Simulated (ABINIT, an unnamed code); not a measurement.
# How the form of the self-energy moves the gap of AlHO2 (Pmn2_1)

How much does the gap of AlHO2 (Pmn2_1) depend on the approximation to the self-energy?

Method: LDA and many-body steps on it, plane waves, in ABINIT 10.8.3.

Most raw output is cut from this account.

### Step 1. Set-up

The structure is orthorhombic, space group Pmn2_1 (No. 31). The conventional cell has a = 2.832 Å, b = 4.224 Å, c = 4.712 Å, α = 90.00°, β = 90.00°, γ = 90.00°. Al has 6 O at 1.86 to 2.03 Å nearest. H has 1 O at 1.05 Å nearest. Nearest to O lie 1 H at 1.50 Å and 3 Al at 1.86 to 1.88 Å. Nearest to O lie 1 H at 1.05 Å and 3 Al at 1.96 to 2.03 Å. Farther neighbours and most contacts between anions are not listed.

The cell and positions come from the Crystallography Open Database and are kept as given unless a step says otherwise.

### Step 2. Empty states on the mesh, 4×2×2 mesh, 115 bands

This step: ABINIT 10.8.3; DFT, LDA, plane waves, norm-conserving pseudopotentials.

The sums over transitions need many empty states on a uniform mesh; this step solves for them.

File run.abi:

```
acell 3*1.0 Angstrom
rprim 
  2.832030000000 0.000000000000 0.000000000000
  0.000000000000 4.224170000000 0.000000000000
  0.000000000000 0.000000000000 4.712470000000
ntypat 3
znucl 13 1 8
natom 8
typat 1 1 2 2 3 3 3 3
xred 
  0.000000000000 0.725100000000 0.000000000000
  0.500000000000 0.274900000000 0.500000000000
  0.000000000000 0.800200000000 0.483400000000
  0.500000000000 0.199800000000 0.983400000000
  0.000000000000 0.501300000000 0.656000000000
  0.500000000000 0.498700000000 0.156000000000
  0.000000000000 0.000800000000 0.353000000000
  0.500000000000 0.999200000000 0.853000000000
pp_dirpath "pseudos"
pseudos "Al.upf, H.upf, O.upf"
ecut 36
ngkpt 4 2 2
nshiftk 1
shiftk 0 0 0
kptopt 1
chksymbreak 0
irdden 1
istwfk *1
nband 115
prtvol 0
optdriver 6
gwr_task "HDIAGO"
paral_kgb 0
occopt 1
indata_prefix "in"
outdata_prefix "out"
tmpdata_prefix "tmp"
```

Started as:

```
$ OMP_NUM_THREADS=1 mpirun -n 4 abinit run.abi > log
```

Elapsed: 3.3 min, on 4 MPI ranks of Arm Neoverse N1, shared host; peak memory 3.6 GiB; 13 min of CPU time.

This step gave:

- gap: 6.011 eV
- k of the valence top: 0, 0, 0
- k of the conduction bottom: 0, 0, 0
- least direct gap: 6.011 eV
- k points computed: 12
- lowest point of the top converged band, above the valence top: 69.8400 eV

On this mesh the gap is 6.011 eV.

The density comes from a self-consistent run that is not shown.

### Step 3. Screening, 4×2×2 mesh, 53 bands, screening to 114.3 eV

The RPA dielectric matrix is built and inverted for each q.

This step: RPA screening on LDA, plane waves, norm-conserving pseudopotentials.

run.abi, as its differences from that of step 2:

```diff
@@ -26,10 +26,11 @@
 chksymbreak 0
-irdden 1
 istwfk *1
-nband 115
-prtvol 0
-optdriver 6
-gwr_task "HDIAGO"
-paral_kgb 0
 occopt 1
+irdwfk 1
+optdriver 3
+nband 53
+ecuteps 4.2
+inclvkb 2
+awtr 1
+symchi 1
 indata_prefix "in"
```

Elapsed: 30 s, on 4 MPI ranks; peak memory 0.86 GiB; 2 min of CPU time.

This step gave:

```yaml
eps_infinity_with_local_fields_on_this_mesh_along_the_program_s_q_direction: 3.120
the_same_without_local_fields: 3.306
plasma_frequency: 27.98 eV
plane_waves_in_the_screening_matrix: 163
```

Local fields lower ε∞ by 6 %. On a Γ-centred mesh this coarse the value itself is usually too large, while a short band sum pulls it down.

### Step 4. G0W0, Godby-Needs plasmon pole

The self-energy is evaluated for the states that the input lists, and the levels follow from it, in one-shot runs by the linearised quasiparticle equation.

This step: G0W0 on LDA, plane waves, norm-conserving pseudopotentials.

run.abi, as its differences from that of step 3:

```diff
@@ -29,8 +29,15 @@
 irdwfk 1
-optdriver 3
+optdriver 4
 nband 53
+gwcalctyp 0
+ecutsigx 36
+symsigma 1
+nkptgw 1
+kptgw 
+  0.0000000000 0.0000000000 0.0000000000
+bdgw 
+  15 18
 ecuteps 4.2
-inclvkb 2
-awtr 1
-symchi 1
+irdscr 1
+ppmodel 1
 indata_prefix "in"
```

Elapsed: 5.6 s, on 4 MPI ranks; peak memory 0.3 GiB; 22 s of CPU time.

Numbers from this step:

| Quantity | Value |
| --- | --- |
| G0W0 gap on the points computed | 8.497 eV |
| starting gap on the mesh | 6.011 eV |
| k of the valence top | 0, 0, 0 |
| k of the conduction bottom | 0, 0, 0 |
| Z at the valence top | 0.818 |
| Z at the conduction bottom | 0.856 |
| least direct G0W0 gap on the computed points | 8.497 eV |

The gap on the mesh goes from 6.01 eV to 8.50 eV, a correction of +2.49 eV.

### Step 5. G0W0, von der Linden-Horsch plasmon pole

run.abi, as its differences from that of step 4:

```diff
@@ -41,3 +41,3 @@
 irdscr 1
-ppmodel 1
+ppmodel 3
 indata_prefix "in"
```

Run time: 5.1 s. Hardware: 4 MPI ranks; peak memory 0.27 GiB.

Numbers from this step:

| Item | Value |
| --- | --- |
| G0W0 gap on the points computed | 8.574 eV |
| starting gap on the mesh | 6.011 eV |
| k of the valence top | 0, 0, 0 |
| k of the conduction bottom | 0, 0, 0 |
| Z at the valence top | 0.878 |
| Z at the conduction bottom | 0.903 |
| least direct G0W0 gap on the computed points | 8.574 eV |

Against G0W0 in ABINIT (4×2×2 mesh, 53 bands, screening to 114.3 eV, Godby-Needs plasmon pole), the gap moves by +0.077 eV.

### Step 6. G0W0, Hybertsen-Louie plasmon pole

run.abi, as its differences from that of step 5:

```diff
@@ -41,3 +41,3 @@
 irdscr 1
-ppmodel 3
+ppmodel 2
 indata_prefix "in"
```

Elapsed: 5.6 s, on 4 MPI ranks; peak memory 0.28 GiB.

This step gave:

```
G0W0 gap on the points computed              : 8.633 eV
starting gap on the mesh                     : 6.011 eV
k of the valence top                         : 0, 0, 0
k of the conduction bottom                   : 0, 0, 0
least direct G0W0 gap on the computed points : 8.633 eV
```

Against G0W0 in ABINIT (4×2×2 mesh, 53 bands, screening to 114.3 eV, Godby-Needs plasmon pole), the gap moves by +0.136 eV.

### Step 7. One-shot COHSEX

This step: one-shot COHSEX on LDA, plane waves, norm-conserving pseudopotentials.

run.abi, as its differences from that of step 6:

```diff
@@ -31,3 +31,3 @@
 nband 53
-gwcalctyp 0
+gwcalctyp 7
 ecutsigx 36
@@ -41,3 +41,2 @@
 irdscr 1
-ppmodel 2
 indata_prefix "in"
```

Elapsed: 4 s, on 4 MPI ranks; peak memory 0.27 GiB.

This step gave:

| Quantity | Value |
| --- | --- |
| quasiparticle gap on the points computed | 9.746 eV |
| starting gap on the mesh | 6.011 eV |
| k of the valence top | 0, 0, 0 |
| k of the conduction bottom | 0, 0, 0 |
| least direct quasiparticle gap on the computed points | 9.746 eV |

Against G0W0 in ABINIT (4×2×2 mesh, 53 bands, screening to 114.3 eV, Godby-Needs plasmon pole), the gap moves by +1.249 eV.

### Step 8. One-shot Hartree-Fock

This step: one-shot Hartree-Fock on LDA, plane waves, norm-conserving pseudopotentials.

run.abi, as its differences from that of step 7:

```diff
@@ -30,4 +30,4 @@
 optdriver 4
-nband 53
-gwcalctyp 7
+nband 20
+gwcalctyp 5
 ecutsigx 36
@@ -39,4 +39,4 @@
   15 18
-ecuteps 4.2
-irdscr 1
+ixc_sigma 40
+fftgw 31
 indata_prefix "in"
```

Wall time 4.1 s (4 MPI ranks); peak memory 0.34 GiB; 16 s of CPU time.

Numbers from this step:

| Item | Value |
| --- | --- |
| quasiparticle gap on the points computed | 16.76 eV |
| starting gap on the mesh | 6.011 eV |
| k of the valence top | 0, 0, 0 |
| k of the conduction bottom | 0, 0, 0 |
| least direct quasiparticle gap on the computed points | 16.76 eV |

Against G0W0 in ABINIT (4×2×2 mesh, 53 bands, screening to 114.3 eV, Godby-Needs plasmon pole), the gap moves by +8.260 eV.

### Step 9. Screening, 4×2×2 mesh, 53 bands, screening to 114.3 eV

This step: RPA screening on LDA, plane waves, norm-conserving pseudopotentials.

run.abi, as its differences from that of step 8:

```diff
@@ -29,14 +29,14 @@
 irdwfk 1
-optdriver 4
-nband 20
-gwcalctyp 5
-ecutsigx 36
-symsigma 1
-nkptgw 1
-kptgw 
-  0.0000000000 0.0000000000 0.0000000000
-bdgw 
-  15 18
-ixc_sigma 40
-fftgw 31
+optdriver 3
+nband 53
+ecuteps 4.2
+inclvkb 2
+awtr 1
+symchi 1
+gwcalctyp 2
+nfreqre 16
+freqremax 40 eV
+nfreqim 8
+spmeth 1
+nomegasf 120
 indata_prefix "in"
```

Elapsed: 36 s, on 4 MPI ranks; peak memory 1 GiB; 2.4 min of CPU time.

Numbers from this step:

* ε∞ with local fields, on this mesh, along the program's q direction: 3.136
* the same without local fields: 3.322
* plasma frequency: 27.98 eV
* plane waves in the screening matrix: 163

### Step 10. G0W0, contour deformation

This step: G0W0 on LDA, plane waves, norm-conserving pseudopotentials.

run.abi, as its differences from that of step 9:

```diff
@@ -29,14 +29,14 @@
 irdwfk 1
-optdriver 3
+optdriver 4
 nband 53
+gwcalctyp 2
+ecutsigx 36
+symsigma 1
+nkptgw 1
+kptgw 
+  0.0000000000 0.0000000000 0.0000000000
+bdgw 
+  15 18
 ecuteps 4.2
-inclvkb 2
-awtr 1
-symchi 1
-gwcalctyp 2
-nfreqre 16
-freqremax 40 eV
-nfreqim 8
-spmeth 1
-nomegasf 120
+irdscr 1
 indata_prefix "in"
```

Run time: 5.1 s. Hardware: 4 MPI ranks; peak memory 0.27 GiB; 20 s of CPU time.

This step gave:

```
G0W0 gap on the points computed              : 8.511 eV
starting gap on the mesh                     : 6.011 eV
k of the valence top                         : 0, 0, 0
k of the conduction bottom                   : 0, 0, 0
least direct G0W0 gap on the computed points : 8.511 eV
```

Against G0W0 in ABINIT (4×2×2 mesh, 53 bands, screening to 114.3 eV, Godby-Needs plasmon pole), the gap moves by +0.014 eV.

### Step 11. Side by side

Times are wall times on 4 MPI ranks of Arm Neoverse N1, shared host, good to a factor of about two. A run's time includes the screening step that it read.

```
                                     run   mesh  bands  screening cutoff (eV)  DFT gap (eV)  gap on the mesh (eV)  direct (eV)  ε∞ used   time
          G0W0, Godby-Needs plasmon pole  4×2×2     53                  114.3         6.011                 8.497        8.497     3.12   36 s
G0W0, von der Linden-Horsch plasmon pole  4×2×2     53                  114.3         6.011                 8.574        8.574     3.12   35 s
      G0W0, Hybertsen-Louie plasmon pole  4×2×2     53                  114.3         6.011                 8.633        8.633     3.12   36 s
                         one-shot COHSEX  4×2×2     53                  114.3         6.011                 9.746        9.746     3.12   34 s
                   one-shot Hartree-Fock  4×2×2      -                      -         6.011                16.757       16.757        -  4.1 s
               G0W0, contour deformation  4×2×2     53                  114.3         6.011                 8.511        8.511     3.14   41 s
```

### Step 12. Summary of results

```json
{
  "G0W0, Godby-Needs plasmon pole": "8.497 eV",
  "G0W0, von der Linden-Horsch plasmon pole": "8.574 eV",
  "G0W0, Hybertsen-Louie plasmon pole": "8.633 eV",
  "one-shot COHSEX": "9.746 eV",
  "one-shot Hartree-Fock": "16.757 eV",
  "G0W0, contour deformation": "8.511 eV",
  "known limits": "not at the basis limit; coarse k mesh"
}
```

What this shows: G0W0, von der Linden-Horsch plasmon pole: +0.077 eV against G0W0, Godby-Needs plasmon pole. G0W0, Hybertsen-Louie plasmon pole: +0.136 eV against G0W0, Godby-Needs plasmon pole. One-shot COHSEX: +1.249 eV against G0W0, Godby-Needs plasmon pole. One-shot Hartree-Fock: +8.260 eV against G0W0, Godby-Needs plasmon pole. G0W0, contour deformation: +0.014 eV against G0W0, Godby-Needs plasmon pole. Bare exchange alone opens the gap to 16.76 eV; against G0W0, correlation takes back 8.26 eV. Static COHSEX lies above G0W0: it lacks the factor Z and overstates the Coulomb hole of the filled states. Bands and cutoff are finite, so the gap is not at the basis limit. The miss can reach some tenths of an eV and take either sign; the mesh is an error of its own. In the G0W0 runs levels were corrected at 1 k point alone, so a gap called «on the mesh» is the least over those, and an edge elsewhere would be missed. The 4×2×2 mesh is coarse for this cell, which bears on the long-range parts of exchange and screening.

[Paths, hosts, dates, memory and timing lines, banners, echoed tables and standing remarks are left out of the program output.]

[Logs are printed without paths, hosts, clocks, repeated set-up lines and the standing remarks that a program may print on its own settings, such as how far it seeks lower states.]

[Runs of the session that timed out or met a known fault of the program may be left out.]

[Hosts, paths, dates, database ids (printed as entryN), source tags and the programs' standing remarks are cut or masked in the printed files.]

[G0W0 gaps are taken among the corrected bands and points alone; a level outside them can change the order at an edge.]

[Where the unnamed code stands beside ABINIT at settings called matched, ABINIT's density can come from a denser mesh and the files from another edition; pairs whose starting gaps differed by over 0.03 eV were left out, so agreement reads better than it is.]
